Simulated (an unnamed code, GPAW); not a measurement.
## Optical response of NaAgS2 (model structure)

Aim: the dielectric function of NaAgS2 (model structure), and the optical constants that follow from it. The cell was made here by substitution or stacking, whether or not such a phase is known. It was built so: All Cu replaced by Ag and O replaced by S in the C2/m structure of NaCuO2. The cell is first relaxed with the unnamed code.

Method: DFT, PBE, plane-wave PAW (GPAW data sets), scalar-relativistic, RPA, optical limit, in GPAW 26.7.0.

### Step 1. Set-up

The structure is monoclinic, space group C2/m (No. 12). The conventional cell has a = 7.564 Å, b = 3.271 Å, c = 7.267 Å, α = 90.00°, β = 120.76°, γ = 90.00°. Nearest to Ag lie 4 S at 2.20 Å. S has 2 Ag at 2.20 Å and 3 Na at 2.75 to 2.85 Å nearest. Nearest to Na lie 6 S at 2.75 to 2.85 Å. All Cu replaced by Ag and O replaced by S in the C2/m structure of NaCuO2. Farther neighbours and most contacts between anions are not listed.

Coordinates:

```cif
data_structure
_symmetry_space_group_name_H-M 'P 1'
_symmetry_Int_Tables_number 1
_cell_length_a 4.1207
_cell_length_b 4.1207
_cell_length_c 7.2670
_cell_angle_alpha 117.993
_cell_angle_beta 117.993
_cell_angle_gamma 46.775
_cell_volume 77.27
loop_
_atom_site_label
_atom_site_type_symbol
_atom_site_fract_x
_atom_site_fract_y
_atom_site_fract_z
_atom_site_occupancy
Ag1 Ag 0.00000 0.00000 0.00000 1
S2 S 0.34500 0.34500 0.77000 1
S3 S 0.65500 0.65500 0.23000 1
Na4 Na 0.50000 0.50000 0.50000 1
```

### Step 2. Relaxation

The structure was built or cut out here, so it is relaxed before any spectrum is computed.

This step: DFT, PBE, plane-wave PAW, default files, scalar-relativistic, relaxation (unnamed code).

Contents of input.yaml:

```yaml
crystal:
  lattice:
    - [3.78213963, -1.63569907, 0.0]
    - [3.78213963, 1.63569907, 0.0]
    - [-3.71614204, 0.0, 6.24496988]
  atoms:
    - { symbol: Ag, position: [0.0, 0.0, 0.0] }
    - { symbol: S, position: [0.345, 0.345, 0.77] }
    - { symbol: S, position: [0.655, 0.655, 0.23] }
    - { symbol: Na, position: [0.5, 0.5, 0.5] }
kpoints:
  mp_grid: { grid: [8, 8, 4] }
scf:
  occupations: { method: fermi_dirac, width: 0.05 }
hamiltonian:
  xc: pbe
output:
  forces: true
  stress: true
  write_density: true
  write_potential: true
  elf: true
  volumetric_format: npy
relax:
  f_tol: 0.02
  max_steps: 50
  cell: {}
```

Started as:

```bash
$ dft run input.yaml --threads 1 --pin off --max-ram 4096MiB --backend cpu --events-out ev --progress --plain --runs-dir out
```

Numbers of over 12 decimals in the logs are rounded to 6 here.

The program printed:

```text
Engine: dft, aarch64-unknown-linux-gnu
Pseudopotentials: kind: paw
Pseudopotential: Ag, paw, valence charge 19, recommended cutoff 420 eV (normal), Ag.paw
Pseudopotential: S, paw, valence charge 6, recommended cutoff 420 eV (normal), S.paw
Pseudopotential: Na, paw, valence charge 9, recommended cutoff 420 eV (normal), Na.paw
Functional definition: PBE
  parameter kappa = 0.804
  parameter beta = 0.066725
  exchange = pbe_x(kappa = kappa, mu = beta*pi^2/3)
  correlation = pbe_c(beta = beta)
Crystal: 4 atoms, lattice volume = 77.268 Å³
Basis set: ecut = 420 eV, 1521 PW (Γ), exchange–correlation on 60×60×100 points (8 copies of the dense FFT grid, shifted against one another)
Bands: 24, of which v1, the nominal top of the filled ones, is band 20 counted from 1 (19 counted from 0)
Symmetry: 4 space group operations
Space group: C2/m (ITA 12), of the structure as read, at distance tolerance 4.3e-5 Å
k-points: 78 of 256
Non-local potential: Ag, projectors of the file, l = 0: 3, l = 1: 2, l = 2: 2, l = 3: 1
Non-local potential: S, projectors of the file, l = 0: 2, l = 1: 2, l = 2: 2
Non-local potential: Na, projectors of the file, l = 0: 3, l = 1: 2, l = 2: 1
PAW form: soft (Blöchl's): semilocal exchange-correlation on the pseudo side does not see the compensation charge
PAW one-centre angular grid: Ag, 590 points (default); XC on 64 Gauss nodes
PAW one-centre angular grid: S, 110 points (default); XC on 64 Gauss nodes
PAW one-centre angular grid: Na, 110 points (default); XC on 64 Gauss nodes
Initial density: superposition of atomic densities (neutral atoms: chi_scale 0, normalization atom), corrected by the library's trained network
Initial wavefunctions: pseudopotential atomic-orbital guess
Functional: x = pbe(κ = 0.804, μ = 0.219515), c = pbe(β = 0.066725)
SCF iter   1: F=—  HF=-10881.521992 eV  |F-HF|=—  |Δ(HF+E_count)|=         —  Δρ=3.66e-3  dr2=1.05e-2  ethr=1.77e-3  ⟨swp⟩=6.1  Hψ=8698  notcnv=0
preconditioner: auto → Resta (q_TF=auto, 2.445 Å⁻¹)  ε∞=3.9  [insulator: Δε(μ)=0.493 eV  Ē_g=13.705 eV  σ=0.050 eV  W_gap=0.99  n_scr=18 (ndim 8)  ℏωp=23.1 eV  f_vac=0.017  D(μ)=0.01/eV (n_scr^D=0)  ε∞_Penn≈3.9]
SCF iter   2: F=—  HF=-10881.520391 eV  |F-HF|=—  |Δ(HF+E_count)|=   1.60e-3  Δρ=1.69e-3  dr2=2.51e-3  ethr=2.63e-5  ⟨swp⟩=2.0  Hψ=3464  notcnv=0
SCF iter   3: F=—  HF=-10881.520330 eV  |F-HF|=—  |Δ(HF+E_count)|=   6.06e-5  Δρ=8.66e-4  dr2=5.94e-4  ethr=6.27e-6  ⟨swp⟩=2.1  Hψ=2589  notcnv=0
SCF iter   4: F=—  HF=-10881.520355 eV  |F-HF|=—  |Δ(HF+E_count)|=   2.49e-5  Δρ=2.06e-4  dr2=4.19e-5  ethr=1.49e-6  ⟨swp⟩=2.0  Hψ=2648  notcnv=0
SCF iter   5: F=—  HF=-10881.520386 eV  |F-HF|=—  |Δ(HF+E_count)|=   3.07e-5  Δρ=6.03e-5  dr2=3.53e-6  ethr=1.05e-7  ⟨swp⟩=2.1  Hψ=2738  notcnv=0
SCF iter   6: F=—  HF=-10881.520389 eV  |F-HF|=—  |Δ(HF+E_count)|=   2.80e-6  Δρ=1.60e-5  dr2=1.93e-7  ethr=8.83e-9  ⟨swp⟩=2.0  Hψ=2756  notcnv=0
SCF iter   7: F=-10881.520389 eV  HF=-10881.520389 eV  |F-HF|=6.79e-9  |Δ(HF+E_count)|=   1.71e-7  Δρ=4.00e-6  dr2=1.21e-8  ethr=2.50e-10  ⟨swp⟩=8.6  Hψ=12056  notcnv=0
SCF 1 converged in 7 iterations: F = -10881.520389 eV  dr2 = 1.21e-8
  greatest PAW one-centre occupation: 1.001 electrons in one spin orbital (limit 2), on the Ag atom at site 0 (counted from 0), in its partial waves of l = 0
relax step   1: F+E_penalty+E_count = -10881.52038872 eV  Δ(F+E_penalty+E_count) = +0.000e0 eV  max|allowed force component| = 3.045e0 eV/Å  Δτ_max = 0.0000 Å  P = +18.834 GPa  Ω = 77.268 Å³  (7 SCF iters, dr2 threshold 1.00e-7 eV, accepted)
Crystal: 4 atoms, lattice volume = 84.270 Å³
Basis set: ecut = 420 eV, 1623 PW (Γ), exchange–correlation on 60×60×100 points (8 copies of the dense FFT grid, shifted against one another)
Initial density: handed on by an earlier stage of this run
Initial wavefunctions: those handed on with the density
iter 1 solved again at ethr=7.82e-4 eV; its pass at ethr=3.10e-3 eV (dr2=3.13e-1 eV) is discarded
SCF iter   1: F=—  HF=-10882.425430 eV  |F-HF|=—  |Δ(HF+E_count)|=         —  Δρ=1.45e-2  dr2=3.19e-1  ethr=7.82e-4  ⟨swp⟩=1.0  Hψ=10079  notcnv=0
preconditioner: auto → Resta (q_TF=auto, 2.410 Å⁻¹)  ε∞=3.8  [insulator: Δε(μ)=0.121 eV  Ē_g=13.167 eV  σ=0.050 eV  W_gap=0.52  n_scr=18 (ndim 8)  ℏωp=22.2 eV  f_vac=0.036  D(μ)=0.24/eV (n_scr^D=0)  ε∞_Penn≈3.8]
SCF iter   2: F=—  HF=-10882.359239 eV  |F-HF|=—  |Δ(HF+E_count)|=   6.62e-2  Δρ=6.54e-3  dr2=2.08e-2  ethr=7.82e-4  ⟨swp⟩=2.8  Hψ=3032  notcnv=0
SCF iter   3: F=—  HF=-10882.354282 eV  |F-HF|=—  |Δ(HF+E_count)|=   4.96e-3  Δρ=2.22e-3  dr2=3.99e-3  ethr=5.19e-5  ⟨swp⟩=2.0  Hψ=4064  notcnv=0
SCF iter   4: F=—  HF=-10882.353467 eV  |F-HF|=—  |Δ(HF+E_count)|=   8.15e-4  Δρ=6.59e-4  dr2=3.33e-4  ethr=9.97e-6  ⟨swp⟩=2.5  Hψ=2957  notcnv=0
SCF iter   5: F=—  HF=-10882.353431 eV  |F-HF|=—  |Δ(HF+E_count)|=   3.62e-5  Δρ=1.17e-4  dr2=1.52e-5  ethr=8.32e-7  ⟨swp⟩=2.8  Hψ=3410  notcnv=0
SCF iter   6: F=—  HF=-10882.353438 eV  |F-HF|=—  |Δ(HF+E_count)|=   6.81e-6  Δρ=3.41e-5  dr2=7.27e-7  ethr=3.80e-8  ⟨swp⟩=2.0  Hψ=3120  notcnv=0
SCF iter   7: F=-10882.353438 eV  HF=-10882.353438 eV  |F-HF|=6.22e-8  |Δ(HF+E_count)|=   3.15e-7  Δρ=8.47e-6  dr2=5.42e-8  ethr=1.00e-9  ⟨swp⟩=8.0  Hψ=11863  notcnv=0
SCF 2 converged in 7 iterations: F = -10882.353438 eV  dr2 = 5.42e-8
  Residual-converged pass: ⟨swp⟩=1.0  Hψ=2184  notcnv=0  max |occ|·‖R‖ = 7.1e-9 eV (tolerance 1.0e-8 eV)  dr2=5.42e-8  dr2_onsite=8.55e-9  max |Δocc| = 3.6e-11
relax step   2: F+E_penalty+E_count = -10882.35343844 eV  Δ(F+E_penalty+E_count) = -8.330e-1 eV  max|allowed force component| = 7.275e-1 eV/Å  Δτ_max = 0.0628 Å  P = +5.816 GPa  Ω = 84.270 Å³  energy of the carried Pulay correction = -1.098e-3 eV  (7 SCF iters, dr2 threshold 4.00e-7 eV, accepted)
Crystal: 4 atoms, lattice volume = 90.342 Å³
Basis set: ecut = 420 eV, 1769 PW (Γ), exchange–correlation on 60×60×100 points (8 copies of the dense FFT grid, shifted against one another)
iter 1 solved again at ethr=2.63e-4 eV; its pass at ethr=3.10e-3 eV (dr2=1.05e-1 eV) is discarded
SCF iter   1: F=—  HF=-10882.534341 eV  |F-HF|=—  |Δ(HF+E_count)|=         —  Δρ=8.22e-3  dr2=1.07e-1  ethr=2.63e-4  ⟨swp⟩=1.1  Hψ=10040  notcnv=0
preconditioner: auto → Resta (q_TF=auto, 2.382 Å⁻¹)  ε∞=5.2  [insulator: Δε(μ)=0.148 eV  Ē_g=9.308 eV  σ=0.050 eV  W_gap=0.58  n_scr=18 (ndim 8)  ℏωp=19.1 eV  f_vac=0.061  D(μ)=0.24/eV (n_scr^D=0)  ε∞_Penn≈5.2]
SCF iter   2: F=—  HF=-10882.513680 eV  |F-HF|=—  |Δ(HF+E_count)|=   2.07e-2  Δρ=3.36e-3  dr2=7.18e-3  ethr=2.63e-4  ⟨swp⟩=2.5  Hψ=2978  notcnv=0
[...]
relax step   5: F+E_penalty+E_count = -10882.56299470 eV  Δ(F+E_penalty+E_count) = -1.257e-2 eV  max|allowed force component| = 3.010e-2 eV/Å  Δτ_max = 0.0595 Å  P = -0.235 GPa  Ω = 93.322 Å³  energy of the carried Pulay correction = -2.385e-3 eV  (6 SCF iters, dr2 threshold 3.05e-7 eV, accepted)
relax step   6: F+E_penalty+E_count = -10882.56823334 eV  Δ(F+E_penalty+E_count) = -5.239e-3 eV  max|allowed force component| = 5.758e-2 eV/Å  Δτ_max = 0.0774 Å  P = -0.292 GPa  Ω = 93.022 Å³  energy of the carried Pulay correction = -2.344e-3 eV  (7 SCF iters, dr2 threshold 4.00e-7 eV, accepted)
relax step   7: F+E_penalty+E_count = -10882.57029850 eV  Δ(F+E_penalty+E_count) = -2.065e-3 eV  max|allowed force component| = 5.777e-2 eV/Å  Δτ_max = 0.0048 Å  P = -0.166 GPa  Ω = 92.605 Å³  energy of the carried Pulay correction = -2.288e-3 eV  (6 SCF iters, dr2 threshold 4.00e-7 eV, accepted)
relax step   8: F+E_penalty+E_count = -10882.57119508 eV  Δ(F+E_penalty+E_count) = -8.966e-4 eV  max|allowed force component| = 1.453e-2 eV/Å  Δτ_max = 0.0163 Å  P = -0.111 GPa  Ω = 92.829 Å³  energy of the carried Pulay correction = -2.318e-3 eV  (6 SCF iters, dr2 threshold 3.26e-7 eV, accepted)
relax step   9: F+E_penalty+E_count = -10882.57145780 eV  Δ(F+E_penalty+E_count) = -2.627e-4 eV  max|allowed force component| = 9.598e-3 eV/Å  Δτ_max = 0.0089 Å  P = +0.000 GPa  Ω = 92.704 Å³  energy of the carried Pulay correction = -2.301e-3 eV  (6 SCF iters, dr2 threshold 1.37e-7 eV, accepted)
relax step  10: F+E_penalty+E_count = -10882.57147259 eV  Δ(F+E_penalty+E_count) = -1.479e-5 eV  max|allowed force component| = 4.873e-3 eV/Å  Δτ_max = 0.0027 Å  P = +0.006 GPa  Ω = 92.766 Å³  energy of the carried Pulay correction = -2.309e-3 eV  (9 SCF iters, accepted)
relax step  11: F+E_penalty+E_count = -10882.58787911 eV  Δ(F+E_penalty+E_count) = -1.641e-2 eV  max|allowed force component| = 2.275e-3 eV/Å  Δτ_max = 0.0000 Å  P = +0.360 GPa  Ω = 92.766 Å³  stress off target by 6.75e-1 GPa  SCF on the basis re-selected at this cell (its energy is not comparable with the rows above)  (9 SCF iters)
relax step  12: F+E_penalty+E_count = -10882.59285372 eV  Δ(F+E_penalty+E_count) = -4.975e-3 eV  max|allowed force component| = 8.955e-3 eV/Å  Δτ_max = 0.0262 Å  P = +0.132 GPa  Ω = 93.550 Å³  energy of the carried Pulay correction = -2.455e-5 eV  (6 SCF iters, dr2 threshold 4.00e-7 eV, accepted)
relax step  13: F+E_penalty+E_count = -10882.59386497 eV  Δ(F+E_penalty+E_count) = -1.011e-3 eV  max|allowed force component| = 6.192e-3 eV/Å  Δτ_max = 0.0120 Å  P = -0.012 GPa  Ω = 94.218 Å³  energy of the carried Pulay correction = -5.758e-5 eV  (6 SCF iters, dr2 threshold 2.78e-7 eV, accepted)
Basis set: ecut = 420 eV, 1825 PW (Γ), exchange–correlation on 72×72×108 points (8 copies of the dense FFT grid, shifted against one another)
iter 1 solved again at ethr=2.12e-7 eV; its pass at ethr=3.10e-3 eV (dr2=8.50e-5 eV) is discarded
SCF iter   1: F=—  HF=-10882.592738 eV  |F-HF|=—  |Δ(HF+E_count)|=         —  Δρ=2.05e-4  dr2=1.07e-6  ethr=2.12e-7  ⟨swp⟩=3.0  Hψ=13001  notcnv=0
preconditioner: auto → Resta (q_TF=auto, 2.365 Å⁻¹)  ε∞=5.4  [insulator: Δε(μ)=0.240 eV  Ē_g=8.961 eV  σ=0.050 eV  W_gap=0.66  n_scr=18 (ndim 8)  ℏωp=18.7 eV  f_vac=0.140  D(μ)=0.55/eV (n_scr^D=0)  ε∞_Penn≈5.4]
SCF iter   2: F=—  HF=-10882.593604 eV  |F-HF|=—  |Δ(HF+E_count)|=   8.66e-4  Δρ=1.03e-4  dr2=2.59e-7  ethr=2.67e-9  ⟨swp⟩=2.0  Hψ=2924  notcnv=0
SCF iter   3: F=—  HF=-10882.593902 eV  |F-HF|=—  |Δ(HF+E_count)|=   2.98e-4  Δρ=4.83e-6  dr2=3.55e-9  ethr=6.48e-10  ⟨swp⟩=2.0  Hψ=3123  notcnv=0
SCF iter   4: F=—  HF=-10882.593903 eV  |F-HF|=—  |Δ(HF+E_count)|=   5.73e-7  Δρ=7.89e-7  dr2=6.71e-10  ethr=8.87e-12  ⟨swp⟩=2.0  Hψ=2945  notcnv=0
SCF iter   5: F=—  HF=-10882.593903 eV  |F-HF|=—  |Δ(HF+E_count)|=   1.12e-9  Δρ=2.14e-7  dr2=5.98e-11  ethr=1.68e-12  ⟨swp⟩=2.0  Hψ=2847  notcnv=0
SCF iter   6: F=—  HF=-10882.593903 eV  |F-HF|=—  |Δ(HF+E_count)|=  2.69e-10  Δρ=2.06e-7  dr2=4.01e-11  ethr=1.00e-12  ⟨swp⟩=6.0  Hψ=8467  notcnv=0
SCF iter   7: F=-10882.593903 eV  HF=-10882.593903 eV  |F-HF|=1.46e-11  |Δ(HF+E_count)|=  1.46e-11  Δρ=4.90e-8  dr2=2.44e-12  ethr=1.00e-12  ⟨swp⟩=5.2  Hψ=7685  notcnv=0
SCF 14 converged in 7 iterations: F = -10882.593903 eV  dr2 = 2.44e-12
relax step  14: F+E_penalty+E_count = -10882.59390253 eV  Δ(F+E_penalty+E_count) = -3.756e-5 eV  max|allowed force component| = 6.198e-3 eV/Å  Δτ_max = 0.0000 Å  P = -0.015 GPa  Ω = 94.218 Å³  stress off target by 4.49e-2 GPa  SCF on the basis re-selected at this cell (its energy is not comparable with the rows above)  (7 SCF iters)
basis re-selected at this cell: Δ(F+E_penalty+E_count) = -3.756e-5 eV, ΔP = -0.003 GPa vs the last step (what re-selecting the basis moved, of the pressure what is left beyond the Pulay correction that the steps carried, after the strain that the cell walked since its last selection, with what the two solves' SCF thresholds leave and, on support functions, any second-order correction that the steps lacked; it is no measure of the basis error at this ecutwfc). The dense FFT grid was sized anew with the basis: this SCF ran on 36×36×54 points, the steps before it on 32×32×54, so part of this shift can come from that change (see relax.cell in the input reference). [rest of the remark cut]
SCF converged after 7 iterations
Free energy (F): -10882.593903 eV
Harris-Foulkes:  -10882.593903 eV  (|F-HF|=1.46e-11)
Internal energy: -10882.589018 eV  (E = F + TS)
E sigma→0 (E₀):  -10882.591460 eV
Entropy (-TS):   -0.004884 eV (-1.221 meV/atom)
Fermi energy:    5.198241 eV
--- Per-component energies (eV) ---
  E_band       = -665.058898
  E_kinetic    = 858.180194
  E_local      = -5347.986347  (includes V_loc(G=0)·N_el)
  E_nonlocal   = 251.046792
  E_hartree    = 2245.264883
  E_xc         = -417.263015
  E_vxc        = -458.712730  (∫ρ·V_xc dr)
  E_paw        = -5363.833861  (= ΣΔE_a)
  E_vpaw       = -458.116770  (= ΣTr[D̂ρ^β])
  E_aug_tail   = 0.000282  (compensation charges beyond the density's cutoff)
  E_ewald      = -3107.997946
  E_smearing   = -0.004884  (= −TS)
  E_closure    = 0.000000  (closes the sum)
  Σ components = -10882.593903   (vs F -10882.593903, Δ=0.00e0)
--- Forces (eV/Å), atoms counted from 1 ---
  atom   1  Ag     0.00000000     0.00000000     0.00000000
  atom   2  S     -0.00223624     0.00000000     0.00619811
  atom   3  S      0.00223624     0.00000000    -0.00619811
  atom   4  Na     0.00000000     0.00000000     0.00000000
  max |Σ_I F_I| component: 4.34e-19 eV/Å
--- Stress (GPa, compression-positive) ---
        0.016302       0.000000      -0.001290
        0.000000      -0.044933       0.000000
       -0.001290       0.000000      -0.015376
  P = ⅓ Tr σ = -0.0147 GPa (-0.147 kbar)
--- Band table (eV; the first three rows and the last of 78) ---
  k-point 0: bands = [... 16 lower, 3.0977, 4.0359, 4.6677, 5.4810, 6.0304, 8.0578, 10.5804, 11.3938]
  k-point 1: bands = [... 16 lower, 3.2654, 3.7403, 4.3340, 4.7616, 6.4879, 8.5773, 10.1852, 11.5039]
  k-point 2: bands = [... 16 lower, 3.2856, 3.5085, 3.5106, 4.3446, 6.9022, 9.3097, 9.4386, 12.1226]
  k-point 77: bands = [... 16 lower, 2.6651, 3.9738, 4.4033, 5.4051, 5.9869, 9.2508, 10.1264, 11.2283]
--- Relaxed structure (12 steps of the walk, 12 accepted, 2 SCFs on fresh bases) ---
  F+E_penalty+E_count = -10882.59390253 eV   max|allowed force component| = 6.198e-3 eV/Å   (the final SCF, on the basis selected at the relaxed cell)
  cell:  # Å, volume = 94.2177 Å³
    - [4.431017, -1.833871, -0.225637]
    - [4.431017, 1.833871, -0.225637]
    - [-4.726261, -2.6743587318220426e-17, 6.038035]
  atoms:
    - { symbol: Ag, position: [0, 0, -2.7777931828500915e-19] }
    - { symbol: S, position: [0.346833, 0.346833, 0.730557] }
    - { symbol: S, position: [0.653167, 0.653167, 0.269443] }
    - { symbol: Na, position: [0.500000, 0.500000, 0.5] }
```

Run time: 93 s. Hardware: 1 thread of Arm Neoverse V2, shared host; peak memory 0.48 GiB.

Relaxation path:

| step | energy less that of the first step (eV) | largest force component (eV/Å) | pressure (GPa) | volume (Å³) |
| --- | --- | --- | --- | --- |
| 1 | 0.0000 | 3.0452 | 18.83 | 77.27 |
| 2 | -0.8330 | 0.7275 | 5.82 | 84.27 |
| 3 | -0.9913 | 0.2961 | 1.62 | 90.34 |
| 4 | -1.0300 | 0.0692 | 0.10 | 92.84 |
| 5 | -1.0426 | 0.0301 | -0.23 | 93.32 |
| 6 | -1.0478 | 0.0576 | -0.29 | 93.02 |
| 7 | -1.0499 | 0.0578 | -0.17 | 92.60 |
| 8 | -1.0508 | 0.0145 | -0.11 | 92.83 |
| 9 | -1.0511 | 0.0096 | 0.00 | 92.70 |
| 10 | -1.0511 | 0.0049 | 0.01 | 92.77 |
| 11* | -1.0675 | 0.0023 | 0.36 | 92.77 |
| 12 | -1.0725 | 0.0090 | 0.13 | 93.55 |
| 13 | -1.0735 | 0.0062 | -0.01 | 94.22 |
| 14* | -1.0735 | 0.0062 | -0.01 | 94.22 |

Relaxation steps marked * repeat the geometry before them on a plane-wave basis chosen anew for their cell, so energy and pressure can jump there.

The run keeps the 4 symmetry operations that it works with, so distortions that break them were not tested.

```csv
cell as run,before,after,change
a (Å),4.121,4.801,+16.5 %
b (Å),4.121,4.801,+16.5 %
c (Å),7.267,7.668,+5.5 %
α (°),117.99,127.29,+7.9 %
β (°),117.99,127.29,+7.9 %
γ (°),46.78,44.91,-4.0 %
volume (Å³/atom),19.32,23.55,+21.9 %
```

The atoms that moved most (Å, as changes of fractional coordinates times the final cell):

```
atom      dx     dy      dz  length
  S2   0.203  0.000  -0.239   0.313
  S3  -0.203  0.000   0.239   0.313
```

Final coordinates:

```cif
data_structure
_symmetry_space_group_name_H-M 'P 1'
_symmetry_Int_Tables_number 1
_cell_length_a 4.8008
_cell_length_b 4.8008
_cell_length_c 7.6678
_cell_angle_alpha 127.294
_cell_angle_beta 127.294
_cell_angle_gamma 44.914
_cell_volume 94.22
loop_
_atom_site_label
_atom_site_type_symbol
_atom_site_fract_x
_atom_site_fract_y
_atom_site_fract_z
_atom_site_occupancy
Ag1 Ag 0.00000 0.00000 0.00000 1
S2 S 0.34683 0.34683 0.73056 1
S3 S 0.65317 0.65317 0.26944 1
Na4 Na 0.50000 0.50000 0.50000 1
```

The relaxation ends with a largest force component of 0.0062 eV/Å and a pressure of -0.01 GPa.

(Part 1 of 3 ends here.)

[Machine, clock and banner lines and Python warnings are left out of the logs.]

[Logs are printed without paths, hosts, clocks, repeated set-up lines and the standing remarks that a program may print on its own settings, such as how far it seeks lower states.]

[Hosts, paths, dates, database ids (printed as entryN), source tags and the programs' standing remarks are cut or masked in the printed files.]
